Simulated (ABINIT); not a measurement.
**PbS (R3m): a self-consistent loop beyond G0W0, cycle by cycle**

How far does self-consistency move the gap of PbS (R3m)?

Method: LDA and many-body steps on it, plane waves, in ABINIT 10.8.3.

## Step 1: The structure

It takes space group R3m (No. 160, trigonal). Conventional cell: a = 4.225 Å, b = 4.225 Å, c = 10.356 Å, α = 90.00°, β = 90.00°, γ = 120.00°. Nearest to Pb lie 6 S at 2.96 to 3.02 Å. Nearest to S lie 6 Pb at 2.96 to 3.02 Å. Farther neighbours and most contacts between anions are not listed.

As a file:

```cif
data_structure
_symmetry_space_group_name_H-M 'P 1'
_symmetry_Int_Tables_number 1
_cell_length_a 4.2269
_cell_length_b 4.2269
_cell_length_c 4.2269
_cell_angle_alpha 59.975
_cell_angle_beta 59.975
_cell_angle_gamma 59.975
_cell_volume 53.37
loop_
_atom_site_label
_atom_site_type_symbol
_atom_site_fract_x
_atom_site_fract_y
_atom_site_fract_z
_atom_site_occupancy
Pb1 Pb 0.98057 0.98057 0.98057 1
S2 S 0.47504 0.47504 0.47504 1
```

The cell and positions are those that the Materials Project relaxed with its own functionals (PBE, PBE+U or r2SCAN), kept fixed. This is not the form that PbS usually takes at ambient conditions. Spin-orbit coupling is left out unless a step names it.

## Step 2: Empty states on the mesh, 4×4×4 mesh, 86 bands

This step: ABINIT 10.8.3; DFT, LDA, plane waves, norm-conserving pseudopotentials.

The sums over transitions need many empty states on a uniform mesh; this step solves for them.

run.abi reads:

```
acell 3*1.0 Angstrom
rprim 
  2.112661705785 1.219745804520 3.451916251808
  -2.112661705785 1.219745804520 3.451916251808
  0.000000000000 -2.439491609106 3.451916251784
ntypat 2
znucl 82 16
natom 2
typat 1 2
xred 
  0.980565780000 0.980565780000 0.980565780000
  0.475035550000 0.475035550000 0.475035550000
pp_dirpath "pseudos"
pseudos "Pb.upf, S.upf"
ecut 32
ngkpt 4 4 4
nshiftk 1
shiftk 0 0 0
kptopt 1
chksymbreak 0
irdden 1
istwfk *1
nband 86
prtvol 0
optdriver 6
gwr_task "HDIAGO"
paral_kgb 0
occopt 1
indata_prefix "in"
outdata_prefix "out"
tmpdata_prefix "tmp"
```

Command:

```console
> OMP_NUM_THREADS=1 mpirun -n 4 abinit run.abi > log
```

The program printed:

```text
.Version 10.8.3 of ABINIT. v10.8.2 released Aug 2026.

 Symmetries : space group R3 m (#160); Bravais hR (rhombohedral)
[... echo of the input left out ...]
== DATASET  1 ==================================================================
-   mpi_nproc: 4, omp_nthreads: 1 (-1 if OMP is not activated)

--- !DatasetInfo
iteration_state: {dtset: 1, }
dimensions: {natom: 2, nkpt: 13, mband: 86, nsppol: 1, nspinor: 1, nspden: 1, mpw: 3138, }
cutoff_energies: {ecut:  32.0, pawecutdg:  -1.0, }
[...]
Direct band gap semiconductor
 Fundamental gap:     0.328 (eV)
   VBM:     6.439 (eV) at k: [ 5.0000E-01,  0.0000E+00,  0.0000E+00]
   CBM:     6.767 (eV) at k: [ 5.0000E-01,  0.0000E+00,  0.0000E+00]
 Direct gap:         0.328 (eV) at k: [ 5.0000E-01,  0.0000E+00,  0.0000E+00]

== END DATASET(S) ==============================================================
================================================================================

 -outvars: echo values of variables after computation  --------
           etotal      0.0000000000E+00
            nband          86
             nkpt          13
          spgroup         160
 [... the other variables as echoed above ...]

 Calculation completed.
```

Elapsed: 98 s, on 4 MPI ranks of Arm Neoverse V1, shared host; peak memory 2.3 GiB; 6.5 min of CPU time.

This step gave:

| Item | Value |
| --- | --- |
| gap | 0.3282 eV |
| k of the valence top | 0.5, 0, 0 |
| k of the conduction bottom | 0.5, 0, 0 |
| least direct gap | 0.3282 eV |
| k points computed | 13 |
| lowest point of the top converged band, above the valence top | 55.1586 eV |

On this mesh the gap is 0.328 eV.

The density comes from a self-consistent run that is not shown.

## Step 3: Screening, 4×4×4 mesh, 78 bands, screening to 130.6 eV

The RPA dielectric matrix is built and inverted for each q.

This step: RPA screening on LDA, plane waves, norm-conserving pseudopotentials.

Changes to run.abi since step 2:

```diff
@@ -20,10 +20,11 @@
 chksymbreak 0
-irdden 1
 istwfk *1
-nband 86
-prtvol 0
-optdriver 6
-gwr_task "HDIAGO"
-paral_kgb 0
 occopt 1
+irdwfk 1
+optdriver 3
+nband 78
+ecuteps 4.8
+inclvkb 2
+awtr 1
+symchi 1
 indata_prefix "in"
```

The program printed:

```text
.Version 10.8.3 of ABINIT. v10.8.2 released Aug 2026.

 Symmetries : space group R3 m (#160); Bravais hR (rhombohedral)
[... echo of the input left out ...]
== DATASET  1 ==================================================================
-   mpi_nproc: 4, omp_nthreads: 1 (-1 if OMP is not activated)

--- !DatasetInfo
iteration_state: {dtset: 1, }
dimensions: {natom: 2, nkpt: 13, mband: 78, nsppol: 1, nspinor: 1, nspden: 1, mpw: 3138, }
cutoff_energies: {ecut:  32.0, pawecutdg:  -1.0, }
electrons: {nelect:   2.80000000E+01, charge:   0.00000000E+00, occopt:   1.00000000E+00, tsmear:   1.00000000E-02, }

 SCREENING: Calculation of the susceptibility and dielectric matrices

 Based on a program developped by R.W. Godby, V. Olevano, G. Onida, and L. Reining.
 Incorporated in ABINIT by V. Olevano, G.-M. Rignanese, and M. Torrent.
.Using double precision arithmetic ; gwpc =  8

[... cell and pseudopotentials left out ...]
--------------------------------------------------------------------------------

 ==== K-mesh for the wavefunctions ====
 Number of points in the irreducible wedge :    13
[... list of points left out ...]
 Together with  6 symmetry operations and time-reversal symmetry
 yields    64 points in the full Brillouin Zone.

 ==== Q-mesh for the screening function ====
 Number of points in the irreducible wedge :    13
[... list of points left out ...]
 Together with  6 symmetry operations and time-reversal symmetry
 yields    64 points in the full Brillouin Zone.

 setmesh: FFT mesh size selected  =    27x   27x   27
          total number of points  =        19683

 vcoul_init : cutoff-mode = AUXILIARY_FUNCTION
 q-points for optical limit:   1
     1)      0.000010    0.000020    0.000030

- screening: taking advantage of time-reversal symmetry
- Maximum band index for partially occupied states nbvw = 14
- Remaining bands to be divided among processors   nbcw = 64
- Number of bands treated by each node ~16

 Number of electrons calculated from density =   28.0000; Expected =   28.0000
 average of density, n =  0.077741
 r_s =    1.4535
 omega_plasma =   26.8956 [eV]

 calculating chi0 at frequencies [eV] :
  1    0.000000E+00    0.000000E+00
  2    0.000000E+00    2.689558E+01

--------------------------------------------------------------------------------
  q-point number  1        q = ( 0.000000, 0.000000, 0.000000) [r.l.u.]
--------------------------------------------------------------------------------
[... chi0 elements left out ...]
 For q-point:  0.000010 0.000020 0.000030
  dielectric constant =  71.2244
  dielectric constant without local fields =  77.5856

  Average fulfillment of the sum rule on Im[epsilon] for q-point    1 :     62.07  [%]
[... wings left out ...]
  q-point number  2        q = ( 0.250000, 0.000000, 0.000000) [r.l.u.]
--------------------------------------------------------------------------------
[... chi0 elements left out ...]
  Average fulfillment of the sum rule on Im[epsilon] for q-point    2 :     78.37  [%]

 [... 11 further q-points ...]
```

Run time: 41 s. Hardware: 4 MPI ranks; peak memory 0.84 GiB.

Numbers from this step:

```yaml
eps_infinity_with_local_fields_on_this_mesh_along_the_program_s_q_direction: 71.22
the_same_without_local_fields: 77.59
plasma_frequency: 26.90 eV
plane_waves_in_the_screening_matrix: 169
```

Local fields lower ε∞ by 8 %. On a Γ-centred mesh this coarse the value itself is usually too large, while a short band sum pulls it down.

## Step 4: G0W0

The self-energy is evaluated for the states that the input lists, and the levels follow from it, in one-shot runs by the linearised quasiparticle equation.

This step: G0W0 on LDA, plane waves, norm-conserving pseudopotentials.

Changes to run.abi since step 3:

```diff
@@ -23,8 +23,17 @@
 irdwfk 1
-optdriver 3
+optdriver 4
 nband 78
+gwcalctyp 0
+ecutsigx 32
+symsigma 1
+nkptgw 2
+kptgw 
+  0.5000000000 0.0000000000 0.0000000000
+  0.0000000000 0.0000000000 0.0000000000
+bdgw 
+  13 16
+  12 17
 ecuteps 4.8
-inclvkb 2
-awtr 1
-symchi 1
+irdscr 1
+ppmodel 1
 indata_prefix "in"
```

The program printed:

```text
.Version 10.8.3 of ABINIT. v10.8.2 released Aug 2026.

 Symmetries : space group R3 m (#160); Bravais hR (rhombohedral)
[... echo of the input left out ...]
== DATASET  1 ==================================================================
-   mpi_nproc: 4, omp_nthreads: 1 (-1 if OMP is not activated)

--- !DatasetInfo
iteration_state: {dtset: 1, }
dimensions: {natom: 2, nkpt: 13, mband: 78, nsppol: 1, nspinor: 1, nspden: 1, mpw: 3138, }
cutoff_energies: {ecut:  32.0, pawecutdg:  -1.0, }
electrons: {nelect:   2.80000000E+01, charge:   0.00000000E+00, occopt:   1.00000000E+00, tsmear:   1.00000000E-02, }

 SIGMA: Calculation of the GW corrections

 Based on a program developped by R.W. Godby, V. Olevano, G. Onida, and L. Reining.
 Incorporated in ABINIT by V. Olevano, G.-M. Rignanese, and M. Torrent.
.Using double precision arithmetic ; gwpc =  8

[... cell and pseudopotentials left out ...]
--------------------------------------------------------------------------------

 ==== K-mesh for the wavefunctions ====
 Number of points in the irreducible wedge :    13
[... list of points left out ...]
 Together with  6 symmetry operations and time-reversal symmetry
 yields    64 points in the full Brillouin Zone.

 ==== Q-mesh for screening function ====
 Number of points in the irreducible wedge :    13
[... list of points left out ...]
 Together with  6 symmetry operations and time-reversal symmetry
 yields    64 points in the full Brillouin Zone.

 vcoul_init : cutoff-mode = AUXILIARY_FUNCTION
 q-points for optical limit:   1
     1)      0.000010    0.000020    0.000030
 setmesh: FFT mesh size selected  =    45x   45x   45
          total number of points  =        91125

 Number of electrons calculated from density =   28.0000; Expected =   28.0000
 average of density, n =  0.077741
 r_s =    1.4535
 omega_plasma =   26.8956 [eV]

 === KS Band Gaps ===
  >>>> For spin  1
   Minimum direct gap =   0.3282 [eV], located at k-point      :   0.5000  0.0000  0.0000
   Fundamental gap    =   0.3282 [eV], Top of valence bands at :   0.5000  0.0000  0.0000
                                       Bottom of conduction at :   0.5000  0.0000  0.0000
 SIGMA fundamental parameters:
 PLASMON POLE MODEL  1
 number of plane-waves for SigmaX                 3119
 number of plane-waves for SigmaC and W            169
 number of plane-waves for wavefunctions          3119
 number of bands                                    78
 number of independent spin polarizations            1
 number of spinorial components                      1
 number of k-points in IBZ                          13
 number of q-points in IBZ                          13
 number of symmetry operations                       6
 number of k-points in BZ                           64
 number of q-points in BZ                           64
 number of frequencies for dSigma/dE                 9
 frequency step for dSigma/dE [eV]                0.25
 number of omega for Sigma on real axis              0
 max omega for Sigma on real axis  [eV]           0.00
 zcut for avoiding poles [eV]                     0.10

 EPSILON^-1 parameters (SCR file):
 dimension of the eps^-1 matrix on file            169
 dimension of the eps^-1 matrix used               169
 number of plane-waves for wavefunctions          3119
 number of bands                                    78
 number of q-points in IBZ                          13
 number of frequencies                               2
 number of real frequencies                          1
 number of imag frequencies                          1

 matrix elements of self-energy operator (all in [eV])

 Perturbative Calculation

--- !SelfEnergy_ee
iteration_state: {dtset: 1, }
kpoint     : [   0.500,    0.000,    0.000, ]
spin       : 1
KS_gap     :    0.328
QP_gap     :    0.695
Delta_QP_KS:    0.367
data: !SigmaeeData |
     Band     E0 <VxcDFT>   SigX SigC(E0)      Z dSigC/dE  Sig(E)    E-E0       E
       13   4.829 -12.887 -15.724   2.341   0.765  -0.306 -13.267  -0.380   4.449
       14   6.439 -13.791 -15.041   1.157   0.781  -0.280 -13.863  -0.072   6.366
       15   6.767 -10.406  -6.767  -3.272   0.804  -0.244 -10.111   0.295   7.062
       16   8.376 -11.315  -7.216  -3.458   0.805  -0.243 -10.799   0.516   8.893

--- !SelfEnergy_ee
iteration_state: {dtset: 1, }
kpoint     : [   0.000,    0.000,    0.000, ]
spin       : 1
KS_gap     :    7.008
QP_gap     :    8.014
Delta_QP_KS:    1.007
data: !SigmaeeData |
     Band     E0 <VxcDFT>   SigX SigC(E0)      Z dSigC/dE  Sig(E)    E-E0       E
       12   4.444 -12.574 -15.513   2.491   0.763  -0.310 -12.915  -0.341   4.102
       13   4.444 -12.574 -15.513   2.491   0.763  -0.310 -12.915  -0.341   4.102
       14   4.447 -12.567 -15.502   2.488   0.763  -0.310 -12.908  -0.341   4.107
       15  11.455 -12.341  -7.023  -4.469   0.784  -0.275 -11.675   0.666  12.121
       16  11.479 -12.365  -7.031  -4.476   0.784  -0.276 -11.692   0.673  12.152
       17  11.479 -12.365  -7.031  -4.476   0.784  -0.276 -11.692   0.673  12.152

== END DATASET(S) ==============================================================
================================================================================

 -outvars: echo values of variables after computation  --------
           etotal      0.0000000000E+00
            nband          78
             nkpt          13
          spgroup         160
 [... the other variables as echoed above ...]

 Calculation completed.
```

Run time: 8.8 s. Hardware: 4 MPI ranks; peak memory 0.83 GiB; 35 s of CPU time.

This step gave:

| Quantity | Value |
| --- | --- |
| G0W0 gap on the points computed | 0.6960 eV |
| starting gap on the mesh | 0.3282 eV |
| k of the valence top | 0.5, 0, 0 |
| k of the conduction bottom | 0.5, 0, 0 |
| Z at the valence top | 0.781 |
| Z at the conduction bottom | 0.804 |
| least direct G0W0 gap on the computed points | 0.6960 eV |

The gap on the mesh goes from 0.33 eV to 0.70 eV, a correction of +0.37 eV.

## Step 5: evGW0, cycle 1

This step: evGW0 on LDA, plane waves, norm-conserving pseudopotentials.

Changes to run.abi since step 4:

```diff
@@ -25,12 +25,34 @@
 nband 78
-gwcalctyp 0
+gwcalctyp 10
 ecutsigx 32
 symsigma 1
-nkptgw 2
+nkptgw 13
 kptgw 
+  0.0000000000 0.0000000000 0.0000000000
+  0.2500000000 0.0000000000 0.0000000000
   0.5000000000 0.0000000000 0.0000000000
-  0.0000000000 0.0000000000 0.0000000000
+  0.2500000000 0.2500000000 0.0000000000
+  0.5000000000 0.2500000000 0.0000000000
+  -0.2500000000 0.2500000000 0.0000000000
+  0.5000000000 0.5000000000 0.0000000000
+  0.2500000000 0.2500000000 0.2500000000
+  0.5000000000 0.2500000000 0.2500000000
+  -0.2500000000 0.2500000000 0.2500000000
+  0.5000000000 0.5000000000 0.2500000000
+  -0.2500000000 0.5000000000 0.2500000000
+  0.5000000000 0.5000000000 0.5000000000
 bdgw 
-  13 16
-  12 17
+  11 21
+  11 21
+  11 21
+  11 21
+  11 21
+  11 21
+  11 21
+  11 21
+  11 21
+  11 21
+  11 21
+  11 21
+  11 21
 ecuteps 4.8
```

The program printed:

```text
.Version 10.8.3 of ABINIT. v10.8.2 released Aug 2026.

 Symmetries : space group R3 m (#160); Bravais hR (rhombohedral)
[... echo of the input left out ...]
== DATASET  1 ==================================================================
-   mpi_nproc: 4, omp_nthreads: 1 (-1 if OMP is not activated)

--- !DatasetInfo
iteration_state: {dtset: 1, }
dimensions: {natom: 2, nkpt: 13, mband: 78, nsppol: 1, nspinor: 1, nspden: 1, mpw: 3138, }
cutoff_energies: {ecut:  32.0, pawecutdg:  -1.0, }
electrons: {nelect:   2.80000000E+01, charge:   0.00000000E+00, occopt:   1.00000000E+00, tsmear:   1.00000000E-02, }

 SIGMA: Calculation of the GW corrections

 Based on a program developped by R.W. Godby, V. Olevano, G. Onida, and L. Reining.
 Incorporated in ABINIT by V. Olevano, G.-M. Rignanese, and M. Torrent.
.Using double precision arithmetic ; gwpc =  8

[... cell and pseudopotentials left out ...]
--------------------------------------------------------------------------------

 ==== K-mesh for the wavefunctions ====
 Number of points in the irreducible wedge :    13
[... list of points left out ...]
 Together with  6 symmetry operations and time-reversal symmetry
 yields    64 points in the full Brillouin Zone.

 ==== Q-mesh for screening function ====
 Number of points in the irreducible wedge :    13
[... list of points left out ...]
 Together with  6 symmetry operations and time-reversal symmetry
 yields    64 points in the full Brillouin Zone.

 vcoul_init : cutoff-mode = AUXILIARY_FUNCTION
 q-points for optical limit:   1
     1)      0.000010    0.000020    0.000030
 setmesh: FFT mesh size selected  =    45x   45x   45
          total number of points  =        91125

 Number of electrons calculated from density =   28.0000; Expected =   28.0000
[...]
spin       : 1
KS_gap     :    3.031
QP_gap     :    3.813
Delta_QP_KS:    0.782
data: !SigmaeeData |
     Band     E_DFT   <VxcDFT>   E(N-1)  <Hhartree>   SigX  SigC[E(N-1)]    Z     dSigC/dE  Sig[E(N)]  DeltaE  E(N)_pert E(N)_diago
[...]
--- !SelfEnergy_ee
iteration_state: {dtset: 1, }
kpoint     : [   0.500,    0.500,    0.500, ]
spin       : 1
KS_gap     :    0.414
QP_gap     :    0.708
Delta_QP_KS:    0.294
data: !SigmaeeData |
     Band     E_DFT   <VxcDFT>   E(N-1)  <Hhartree>   SigX  SigC[E(N-1)]    Z     dSigC/dE  Sig[E(N)]  DeltaE  E(N)_pert E(N)_diago
[...]
20    16.499   -10.467    16.499    26.967    -4.449    -5.345     0.775    -0.290    -9.945     0.522    17.021    17.173
       21    16.826   -10.473    16.826    27.299    -4.453    -5.337     0.776    -0.288    -9.943     0.529    17.356    17.509

 New Fermi energy :        2.476918E-01 Ha ,    6.740036E+00 eV

 === QP Band Gaps ===
  >>>> For spin  1
   Minimum direct gap =   0.7824 [eV], located at k-point      :   0.5000  0.5000  0.5000
   Fundamental gap    =   0.7824 [eV], Top of valence bands at :   0.5000  0.5000  0.5000
                                       Bottom of conduction at :   0.5000  0.5000  0.5000

 writing QP data on file : out_QPS

 Convergence of QP corrections
 >>>>> For spin  1 <<<<<
.  kptgw no:  1; Maximum DeltaE = (   0.000   0.000) for band index:  6
.  kptgw no:  2; Maximum DeltaE = (   0.329  -0.000) for band index:  7
.  kptgw no:  3; Maximum DeltaE = (  -0.160  -0.000) for band index: 11
[...]
.  kptgw no: 12; Maximum DeltaE = (   0.515  -0.000) for band index:  5
.  kptgw no: 13; Maximum DeltaE = (  -0.160  -0.000) for band index: 11

== END DATASET(S) ==============================================================
================================================================================

 -outvars: echo values of variables after computation  --------
           etotal      0.0000000000E+00
            nband          78
             nkpt          13
          spgroup         160
 [... the other variables as echoed above ...]

 Calculation completed.
```

Wall time 2.9 min (4 MPI ranks); peak memory 1.6 GiB; 12 min of CPU time.

This step gave:

| Property | Result |
| --- | --- |
| quasiparticle gap on the mesh | 0.782 eV |
| gap of the density functional on the mesh | 0.3282 eV |
| k of the valence top | 0.5, 0.5, 0.5 |
| k of the conduction bottom | 0.5, 0.5, 0.5 |
| Z at the valence top | 0.783 |
| Z at the conduction bottom | 0.802 |
| least direct quasiparticle gap on the computed points | 0.782 eV |

Against G0W0 in ABINIT (4×4×4 mesh, 78 bands, screening to 130.6 eV, Godby-Needs plasmon pole), the gap moves by +0.086 eV. This first cycle still uses the starting levels; it takes the full correction, at all points of the mesh, and its linearised value is 0.696 eV.

## Step 6: evGW0, cycle 2

The corrected levels of the last cycle go back in.

Changes to run.abi since step 5:

```diff
@@ -60,2 +60,3 @@
 ppmodel 1
+irdqps 1
 indata_prefix "in"
```

The program printed:

```text
.Version 10.8.3 of ABINIT. v10.8.2 released Aug 2026.

 Symmetries : space group R3 m (#160); Bravais hR (rhombohedral)
[... echo of the input left out ...]
== DATASET  1 ==================================================================
-   mpi_nproc: 4, omp_nthreads: 1 (-1 if OMP is not activated)

--- !DatasetInfo
iteration_state: {dtset: 1, }
dimensions: {natom: 2, nkpt: 13, mband: 78, nsppol: 1, nspinor: 1, nspden: 1, mpw: 3138, }
cutoff_energies: {ecut:  32.0, pawecutdg:  -1.0, }
[...]
.  kptgw no:  3; Maximum DeltaE = (   0.018  -0.000) for band index: 11
[...]
.  kptgw no: 12; Maximum DeltaE = (  -0.046  -0.002) for band index: 10
.  kptgw no: 13; Maximum DeltaE = (   0.018   0.000) for band index: 11

== END DATASET(S) ==============================================================
================================================================================

 -outvars: echo values of variables after computation  --------
           etotal      0.0000000000E+00
            nband          78
             nkpt          13
          spgroup         160
 [... the other variables as echoed above ...]

 Calculation completed.
```

Elapsed: 2.9 min, on 4 MPI ranks; peak memory 1.6 GiB.

Numbers from this step:

```yaml
quasiparticle_gap_on_the_mesh: 0.7430 eV
gap_of_the_density_functional_on_the_mesh: 0.3282 eV
k_of_the_valence_top: 0.5, 0, 0
k_of_the_conduction_bottom: 0.5, 0, 0
least_direct_quasiparticle_gap_on_the_computed_points: 0.7430 eV
```

Against the cycle before, the gap moves by −0.039 eV.

(Continued in part 2 of 3.)

[Paths, hosts, dates, memory and timing lines, banners, echoed tables and standing remarks are left out of the program output.]

[Logs are printed without paths, hosts, clocks, repeated set-up lines and the standing remarks that a program may print on its own settings, such as how far it seeks lower states.]

[Runs of the session that timed out or met a known fault of the program may be left out.]

[Hosts, paths, dates, database ids (printed as entryN), source tags and the programs' standing remarks are cut or masked in the printed files.]

[G0W0 gaps are taken among the corrected bands and points alone; a level outside them can change the order at an edge.]

[Where the unnamed code stands beside ABINIT at settings called matched, ABINIT's density can come from a denser mesh and the files from another edition; pairs whose starting gaps differed by over 0.03 eV were left out, so agreement reads better than it is.]
